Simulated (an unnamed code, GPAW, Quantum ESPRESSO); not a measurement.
# The (100) face of CsCl-type TiAl (slab Ti2Al3): surface electronic structure, part 5 of 8

How far below the vacuum do the levels of the (100) face of CsCl-type TiAl (slab Ti2Al3) lie, and where along the normal do they sit?

unnamed code, Quantum ESPRESSO 7.5 and GPAW 26.7.0; DFT, LDA, plane-wave PAW, default files, scalar-relativistic (the session's first sound run).

So far, work function, upper face (eV): step 3 (relaxing the atoms, LDA) 3.52; step 4 (layer-resolved bands, DOS and potential, LDA) 3.53; step 6 (Quantum ESPRESSO: planar potential) 3.54.

### 8. Quantum ESPRESSO: bands

Level of this step: DFT, LDA, plane waves, ultrasoft GBRV pseudopotentials, scalar-relativistic (Quantum ESPRESSO).

The bands are solved at chosen points on the fixed potential, and their plane-wave coefficients give each state's share by layer.

The input, bands.in:

```
&control
  calculation = 'bands'
  prefix = 'pes'
  outdir = './tmp'
  pseudo_dir = './pp'
  verbosity = 'high'
/
&system
  ibrav = 0
  nat = 5
  ntyp = 2
  ecutwfc = 40.0
  ecutrho = 200.0
  occupations = 'smearing'
  nbnd = 25
  smearing = 'fd'
  degauss = 0.00367
/
&electrons
  conv_thr = 5e-09
  mixing_beta = 0.3
  electron_maxstep = 120
  mixing_mode = 'local-TF'
  diago_full_acc = .true.
/
ATOMIC_SPECIES
Al 26.9815 al_lda_v1.uspp.F.UPF
Ti 47.8670 ti_lda_v1.4.uspp.F.UPF
CELL_PARAMETERS angstrom
 3.179064000 0.000000000 0.000000000
 0.000000000 3.179064000 0.000000000
 0.000000000 0.000000000 20.358128000
ATOMIC_POSITIONS crystal
Al 0.500000000 0.500000000 0.643861720
Ti 1.000000000 1.000000000 0.574774570
Al 0.500000000 0.500000000 0.500000000
Ti 1.000000000 1.000000000 0.425225430
Al 0.500000000 0.500000000 0.356138280
K_POINTS crystal
48
 0.50000000 0.50000000 0.00000000 1
 0.47500000 0.47500000 0.00000000 1
 0.45000000 0.45000000 0.00000000 1
 0.42500000 0.42500000 0.00000000 1
 0.40000000 0.40000000 0.00000000 1
 0.37500000 0.37500000 0.00000000 1
 ! [... 40 more points ...]
 0.50000000 0.42857143 0.00000000 1
 0.50000000 0.46428571 0.00000000 1
```

Launch:

```
OMP_NUM_THREADS=1 mpirun -n 8 pw.x -nk 8 -in bands.in > bands.out
```

What it wrote:

```text
[banner, memory and clock lines left out]
Program PWSCF v.7.5 starts

          URL

     Atomic positions and unit cell read from directory:
     ./tmp/pes.save/

     Message from routine setup:
     using ibrav=0 with symmetry is DISCOURAGED, use correct ibrav instead

     G-vector sticks info

     bravais-lattice index     =            0
     lattice parameter (alat)  =       6.0076  a.u.
     unit-cell volume          =    1388.4588 (a.u.)^3
     number of atoms/cell      =            5
     number of atomic types    =            2
     number of electrons       =        33.00
     number of Kohn-Sham states=           25
     kinetic-energy cutoff     =      40.0000  Ry
     charge density cutoff     =     200.0000  Ry
     Exchange-correlation=  SLA  PZ   NOGX NOGC
                           (   1   1   0   0   0   0   0)

     celldm(1)=   6.007560  celldm(2)=   0.000000  celldm(3)=   0.000000
     celldm(4)=   0.000000  celldm(5)=   0.000000  celldm(6)=   0.000000

     crystal axes: (cart. coord. in units of alat)
               a(1) = (   1.000000   0.000000   0.000000 )
               a(2) = (   0.000000   1.000000   0.000000 )
               a(3) = (   0.000000   0.000000   6.403812 )

     reciprocal axes: (cart. coord. in units 2 pi/alat)
               b(1) = (  1.000000  0.000000  0.000000 )
               b(2) = (  0.000000  1.000000  0.000000 )
               b(3) = (  0.000000  0.000000  0.156157 )

     PseudoPot. # 1 for Al read from file:
     ./pp/al_lda_v1.uspp.F.UPF
     Pseudo is Ultrasoft + core correction, Zval =  3.0
     Generated by new atomic code, or converted to UPF format
     Using radial grid of  893 points,  3 beta functions with:
                l(1) =   0
                l(2) =   1
                l(3) =   2
     Q(r) pseudized with  8 coefficients,  rinner =    0.900   0.900   0.900
                                                       0.900   0.900

     PseudoPot. # 2 for Ti read from file:
     ./pp/ti_lda_v1.4.uspp.F.UPF
     Pseudo is Ultrasoft + core correction, Zval = 12.0
     Generated by new atomic code, or converted to UPF format
     Using radial grid of  851 points,  6 beta functions with:
                l(1) =   0
                l(2) =   0
                l(3) =   1
                l(4) =   1
                l(5) =   2
                l(6) =   2
     Q(r) pseudized with  6 coefficients,  rinner =    1.000   1.000   1.000
                                                       1.000   1.000

     atomic species   valence    mass     pseudopotential
     Al                3.00    26.98150     Al( 1.00)
     Ti               12.00    47.86700     Ti( 1.00)

     16 Sym. Ops., with inversion, found

                                    s                        frac. trans.

      isym =  1     identity

 cryst.   s( 1) = (     1          0          0      )
                  (     0          1          0      )
                  (     0          0          1      )

 cart.    s( 1) = (  1.0000000  0.0000000  0.0000000 )
                  (  0.0000000  1.0000000  0.0000000 )
                  (  0.0000000  0.0000000  1.0000000 )

      isym =  2     180 deg rotation - cart. axis [0,0,1]

 cryst.   s( 2) = (    -1          0          0      )
                  (     0         -1          0      )
                  (     0          0          1      )

 cart.    s( 2) = ( -1.0000000  0.0000000  0.0000000 )
                  (  0.0000000 -1.0000000  0.0000000 )
                  (  0.0000000  0.0000000  1.0000000 )

      isym =  3     180 deg rotation - cart. axis [0,1,0]

 cryst.   s( 3) = (    -1          0          0      )
                  (     0          1          0      )
                  (     0          0         -1      )

 cart.    s( 3) = ( -1.0000000  0.0000000  0.0000000 )
                  (  0.0000000  1.0000000  0.0000000 )
                  (  0.0000000  0.0000000 -1.0000000 )

      isym =  4     180 deg rotation - cart. axis [1,0,0]

 cryst.   s( 4) = (     1          0          0      )
                  (     0         -1          0      )
                  (     0          0         -1      )

 cart.    s( 4) = (  1.0000000  0.0000000  0.0000000 )
                  (  0.0000000 -1.0000000  0.0000000 )
                  (  0.0000000  0.0000000 -1.0000000 )

      isym =  5     180 deg rotation - cart. axis [1,1,0]

 cryst.   s( 5) = (     0          1          0      )
[...]
cart.    s( 5) = (  0.0000000  1.0000000  0.0000000 )
[...]
isym =  6     180 deg rotation - cart. axis [1,-1,0]

 cryst.   s( 6) = (     0         -1          0      )
[...]
cart.    s( 6) = (  0.0000000 -1.0000000  0.0000000 )
[...]
isym =  7      90 deg rotation - cart. axis [0,0,-1]

 cryst.   s( 7) = (     0         -1          0      )
[...]
cart.    s( 7) = (  0.0000000  1.0000000  0.0000000 )
[...]
isym =  8      90 deg rotation - cart. axis [0,0,1]

 cryst.   s( 8) = (     0          1          0      )
[...]
cart.    s( 8) = (  0.0000000 -1.0000000  0.0000000 )
[...]
isym =  9     inversion

 cryst.   s( 9) = (    -1          0          0      )
[...]
cart.    s( 9) = ( -1.0000000  0.0000000  0.0000000 )
[...]
isym = 10     inv. 180 deg rotation - cart. axis [0,0,1]

 cryst.   s(10) = (     1          0          0      )
[...]
cart.    s(10) = (  1.0000000  0.0000000  0.0000000 )
[...]
isym = 11     inv. 180 deg rotation - cart. axis [0,1,0]

 cryst.   s(11) = (     1          0          0      )
[...]
cart.    s(11) = (  1.0000000  0.0000000  0.0000000 )
[...]
isym = 12     inv. 180 deg rotation - cart. axis [1,0,0]

 cryst.   s(12) = (    -1          0          0      )
[...]
cart.    s(12) = ( -1.0000000  0.0000000  0.0000000 )
[...]
isym = 13     inv. 180 deg rotation - cart. axis [1,1,0]

 cryst.   s(13) = (     0         -1          0      )
[...]
cart.    s(13) = (  0.0000000 -1.0000000  0.0000000 )
[...]
isym = 14     inv. 180 deg rotation - cart. axis [1,-1,0]

 cryst.   s(14) = (     0          1          0      )
[...]
cart.    s(14) = (  0.0000000  1.0000000  0.0000000 )
[...]
isym = 15     inv.  90 deg rotation - cart. axis [0,0,-1]

 cryst.   s(15) = (     0          1          0      )
                  (    -1          0          0      )
[...]
4        Ti     tau(   4) = (  1.0000000  1.0000000  0.4252254  )
         5        Al     tau(   5) = (  0.5000000  0.5000000  0.3561383  )

     number of k points=    48  Fermi-Dirac smearing, width (Ry)=  0.0037
                       cart. coord. in units 2pi/alat
        k(    1) = (   0.5000000   0.5000000   0.0000000), wk =   0.0416667
        k(    2) = (   0.4750000   0.4750000   0.0000000), wk =   0.0416667
        k(    3) = (   0.4500000   0.4500000   0.0000000), wk =   0.0416667
        k(    4) = (   0.4250000   0.4250000   0.0000000), wk =   0.0416667
        k(    5) = (   0.4000000   0.4000000   0.0000000), wk =   0.0416667
        k(    6) = (   0.3750000   0.3750000   0.0000000), wk =   0.0416667
        k(    7) = (   0.3500000   0.3500000   0.0000000), wk =   0.0416667
        k(    8) = (   0.3250000   0.3250000   0.0000000), wk =   0.0416667
        k(    9) = (   0.3000000   0.3000000   0.0000000), wk =   0.0416667
        k(   10) = (   0.2750000   0.2750000   0.0000000), wk =   0.0416667
        k(   11) = (   0.2500000   0.2500000   0.0000000), wk =   0.0416667
        k(   12) = (   0.2250000   0.2250000   0.0000000), wk =   0.0416667
        k(   13) = (   0.2000000   0.2000000   0.0000000), wk =   0.0416667
        k(   14) = (   0.1750000   0.1750000   0.0000000), wk =   0.0416667
        k(   15) = (   0.1500000   0.1500000   0.0000000), wk =   0.0416667
        k(   16) = (   0.1250000   0.1250000   0.0000000), wk =   0.0416667
[...]
cryst. coord.
[...]
k(   41) = (   0.5000000   0.2142857   0.0000000), wk =   0.0416667
        k(   42) = (   0.5000000   0.2500000   0.0000000), wk =   0.0416667
        k(   43) = (   0.5000000   0.2857143   0.0000000), wk =   0.0416667
        k(   44) = (   0.5000000   0.3214286   0.0000000), wk =   0.0416667
        k(   45) = (   0.5000000   0.3571429   0.0000000), wk =   0.0416667
        k(   46) = (   0.5000000   0.3928571   0.0000000), wk =   0.0416667
        k(   47) = (   0.5000000   0.4285714   0.0000000), wk =   0.0416667
        k(   48) = (   0.5000000   0.4642857   0.0000000), wk =   0.0416667

     Dense  grid:    66357 G-vectors     FFT dimensions: (  27,  27, 180)

     Smooth grid:    47347 G-vectors     FFT dimensions: (  25,  25, 160)

     Check: negative core charge=   -0.000001

     The potential is recalculated from file :
     ./tmp/pes.save/charge-density

     negative rho (up, down):  2.864E-03 0.000E+00
     Starting wfcs are   32 randomized atomic wfcs

     Band Structure Calculation
     Davidson diagonalization with overlap

     Computing kpt #:     1  of     6 on this pool

     Computing kpt #:     2  of     6 on this pool

     Computing kpt #:     3  of     6 on this pool

     Computing kpt #:     4  of     6 on this pool

     Computing kpt #:     5  of     6 on this pool

     Computing kpt #:     6  of     6 on this pool

     ethr =  1.52E-11,  avg # of iterations = 43.9

     End of band structure calculation

          k = 0.5000 0.5000 0.0000 (  5968 PWs)   bands (ev):

   -54.1495 -54.1368 -30.8547 -30.8547 -30.8373 -30.8373 -30.8362 -30.7137
    -3.1737  -2.2373  -0.8776  -0.8776   0.2169   0.2169   0.4464   0.4464
     1.2839   2.3119   3.1493   3.3019   3.7962   3.7962   4.8229   4.8694
     5.4894

          k = 0.4750 0.4750 0.0000 (  5974 PWs)   bands (ev):

   -54.1496 -54.1370 -30.8539 -30.8537 -30.8365 -30.8365 -30.8363 -30.7139
    -3.1874  -2.2453  -0.9153  -0.8657   0.1813   0.2267   0.3299   0.4503
     1.3683   2.3774   3.1714   3.2812   3.7587   3.7590   4.8194   4.8974
     5.3518

          k = 0.4500 0.4500 0.0000 (  5974 PWs)   bands (ev):

   -54.1502 -54.1375 -30.8514 -30.8509 -30.8373 -30.8341 -30.8336 -30.7146
    -3.2331  -2.2736  -1.0172  -0.8300   0.0798   0.0885   0.2557   0.4620
     1.5371   2.5494   3.2034   3.2488   3.6501   3.6589   4.8106   4.9709
     5.0456

          k = 0.4250 0.4250 0.0000 (  5986 PWs)   bands (ev):

   -54.1512 -54.1384 -30.8474 -30.8462 -30.8386 -30.8301 -30.8291 -30.7156
    -3.3225  -2.3344  -1.1608  -0.7713  -0.1871  -0.0261   0.3032   0.4815
     1.7098   2.7709   3.1236   3.2914   3.5051   3.5219   4.7103   4.8011
     5.0709

          k = 0.4000 0.4000 0.0000 (  5992 PWs)   bands (ev):

   -54.1524 -54.1397 -30.8423 -30.8400 -30.8398 -30.8246 -30.8229 -30.7171
    -3.4683  -2.4436  -1.3339  -0.6905  -0.4017  -0.1229   0.3679   0.5087
     1.8600   2.9719   2.9919   3.1838   3.3689   3.5016   4.4245   4.7971
     5.1849

          k = 0.3750 0.3750 0.0000 (  5984 PWs)   bands (ev):

   -54.1540 -54.1413 -30.8429 -30.8346 -30.8319 -30.8176 -30.8152 -30.7188
[...]
5.3077

          k = 0.3500 0.3500 0.0000 (  5978 PWs)   bands (ev):

[...]
5.4385

          k = 0.3250 0.3250 0.0000 (  5968 PWs)   bands (ev):

[...]
5.5781

          k = 0.3000 0.3000 0.0000 (  5956 PWs)   bands (ev):

[...]
5.7277

          k = 0.2750 0.2750 0.0000 (  5963 PWs)   bands (ev):

[...]
5.8885

          k = 0.2500 0.2500 0.0000 (  5943 PWs)   bands (ev):

[...]
6.0618

          k = 0.2250 0.2250 0.0000 (  5931 PWs)   bands (ev):

[...]
6.1594

          k = 0.2000 0.2000 0.0000 (  5919 PWs)   bands (ev):

[...]
6.0074

          k = 0.1750 0.1750 0.0000 (  5919 PWs)   bands (ev):

[...]
5.8037

          k = 0.1500 0.1500 0.0000 (  5927 PWs)   bands (ev):

[...]
5.8167

          k = 0.1250 0.1250 0.0000 (  5929 PWs)   bands (ev):

[...]
5.7293

[...]
k = 0.5000 0.2143 0.0000 (  5972 PWs)   bands (ev):

[...]
4.9909

          k = 0.5000 0.2500 0.0000 (  5968 PWs)   bands (ev):

[...]
4.9879

          k = 0.5000 0.2857 0.0000 (  5988 PWs)   bands (ev):

[...]
4.9913

          k = 0.5000 0.3214 0.0000 (  5976 PWs)   bands (ev):

[...]
4.9992

          k = 0.5000 0.3571 0.0000 (  5984 PWs)   bands (ev):

[...]
4.9981

          k = 0.5000 0.3929 0.0000 (  5976 PWs)   bands (ev):

[...]
-3.2868  -2.3084  -1.0960  -0.9720  -0.0661   0.0518   0.1602   0.4235
     1.7114   2.7927   3.1451   3.2999   3.3749   3.7132   4.6091   4.9820
     4.9831

          k = 0.5000 0.4286 0.0000 (  5968 PWs)   bands (ev):

   -54.1502 -54.1375 -30.8560 -30.8462 -30.8385 -30.8373 -30.8290 -30.7146
    -3.2262  -2.2687  -0.9730  -0.9060   0.1359   0.1436   0.1852   0.4130
     1.5446   2.5563   3.2239   3.2311   3.5735   3.7571   4.7802   4.9452
     5.1208

          k = 0.5000 0.4643 0.0000 (  5984 PWs)   bands (ev):

   -54.1497 -54.1370 -30.8550 -30.8525 -30.8376 -30.8365 -30.8352 -30.7140
    -3.1872  -2.2451  -0.9007  -0.8828   0.1987   0.2079   0.3455   0.4328
     1.3707   2.3788   3.1721   3.2806   3.7325   3.7861   4.8180   4.8955
     5.3627

     XML data file, pseudopotentials, collected wavefunctions

```

A(k,E), total over k along the path and E. Zero: Fermi level.

Ten even steps from '_' (0.0 eV⁻¹) to '@' (6.8 eV⁻¹), each cell a mean:
```
==**==::::::..________::::::____::--==================++++==
____..::::::::::____________________________________..::____
++--..::::::::--==----==++==--::::......::....____::--::--++
==**##==..______..++@@@@%%%%@@@@******--::::==**@@@@%%****==
..::==**##++==++####==--------==++++==++******++--::--==::..
::..__..------++==::--==++==----==++++==----::....::..__..::
____::::::====--::--::______::::____::======++++--::::::____
::::________..::--::............::::..::----::--::______::::
..____..::====--::..::::::::::::::::::..::::::....::..____..
%%**====--..::======::::..::--==----::==--::::--::::--==**%%
..====--==##==..____..::::::....::..--________..::--++**--..
::::--++--__..::..______________..--....________..::..__..::
----::__________..::__________....__..........::..__..====--
____..::____________..::::::::______..........____----______
::..____....__________________________..______::==::__..::::
____..::__....________________________::========::::::..____
::::____..__..::__________________::::..::--::..______..::::
____....__::____..::....____..::..____::________..::::..____
________..__..________......________::__..::::..____________
__________..__..__________________..__..____________________
__________....__....__________....__..______________________
____________....__..::::::::::..__....______________________
```
Columns: k along the path (Å⁻¹) from 0 to 3.37; rows upwards: E (eV) from -7.7 to 3.07.

Peaks of A(k,E) at the labelled points: for each region the eleven nearest the zero at most, each over 6 % of that point's highest, and the highest may be left out; weight and spread sum the levels within three half widths or 0.3 eV, so near peaks share levels. Peaks of the spectral function, the first 40 of 93 rows:

```
point  weight on  E (eV)  A (1/eV)  weight near the peak  rms spread of levels (eV)
    M      total    -4.2     4.052                     1                          0
    M      total   -2.84     8.052                     2                          0
    M      total   -1.74     8.919                     4                      0.115
    M      total   -1.52     8.902                     4                      0.115
    M      total   -0.68     4.149                     1                          0
    M      total    0.36     4.097                     1                          0
    M      total     1.2     5.075                     2                      0.076
    M      total    1.34      5.13                     2                      0.076
    M      total    1.84     8.187                     2                          0
    M      total    2.88     7.447                     2                      0.023
    M        top    -4.2     1.595                 0.396                          0
    M        top   -2.84      0.93                 0.223                          0
    M        top   -1.74     4.113                 1.787                      0.115
    M        top   -1.52      3.81                 1.787                      0.115
    M        top   -0.68     0.867                   0.2                          0
    M        top    0.36     1.562                 0.382                          0
    M        top     1.2     2.269                 0.892                      0.076
    M        top    1.34     2.196                 0.892                      0.076
    M        top    1.84     1.902                 0.453                          0
    M        top    2.88     3.057                 0.824                      0.023
    M     middle   -5.14       1.6                 0.401                          0
    M     middle    -4.2     0.861                 0.207                          0
    M     middle   -2.84     6.192                 1.554                          0
    M     middle   -1.74     0.694                 0.425                      0.105
    M     middle   -1.52     1.282                 0.425                      0.105
    M     middle   -0.68     2.415                   0.6                          0
    M     middle    0.36     0.972                 0.236                          0
    M     middle    1.34     0.738                 0.217                      0.074
    M     middle    1.84     4.382                 1.094                          0
    M     middle    2.88     1.334                 0.352                      0.023
    Γ      total    -3.6     3.992                     1                          0
    Γ      total   -1.98     4.094                     1                          0
    Γ      total   -1.34     4.182                     1                          0
    Γ      total   -0.82     4.107                     1                          0
    Γ      total    0.38     8.107                     2                          0
    Γ      total    1.08     5.361                     4                      0.113
    Γ      total    1.32     10.98                     4                      0.113
    Γ      total     1.8     5.494                     2                      0.068
    Γ      total     1.9     5.342                     2                      0.068
    Γ      total    3.02     4.188                     1                          0
```

Levels are drawn here with a half width of 0.08 eV, so heights of A(k,E) don't compare between steps with other widths.

[end of part 5 of 8]

[Logs are printed without paths, hosts, clocks, repeated set-up lines and the standing remarks that a program may print on its own settings, such as how far it seeks lower states.]

[Hosts, paths, dates, database ids (printed as entryN), source tags and the programs' standing remarks are cut or masked in the printed files.]

[Maps of the electrostatic potential energy from the unnamed code leave out the sawtooth potential of an applied field or a dipole correction, so their vacuum need not be flat; work functions include it.]
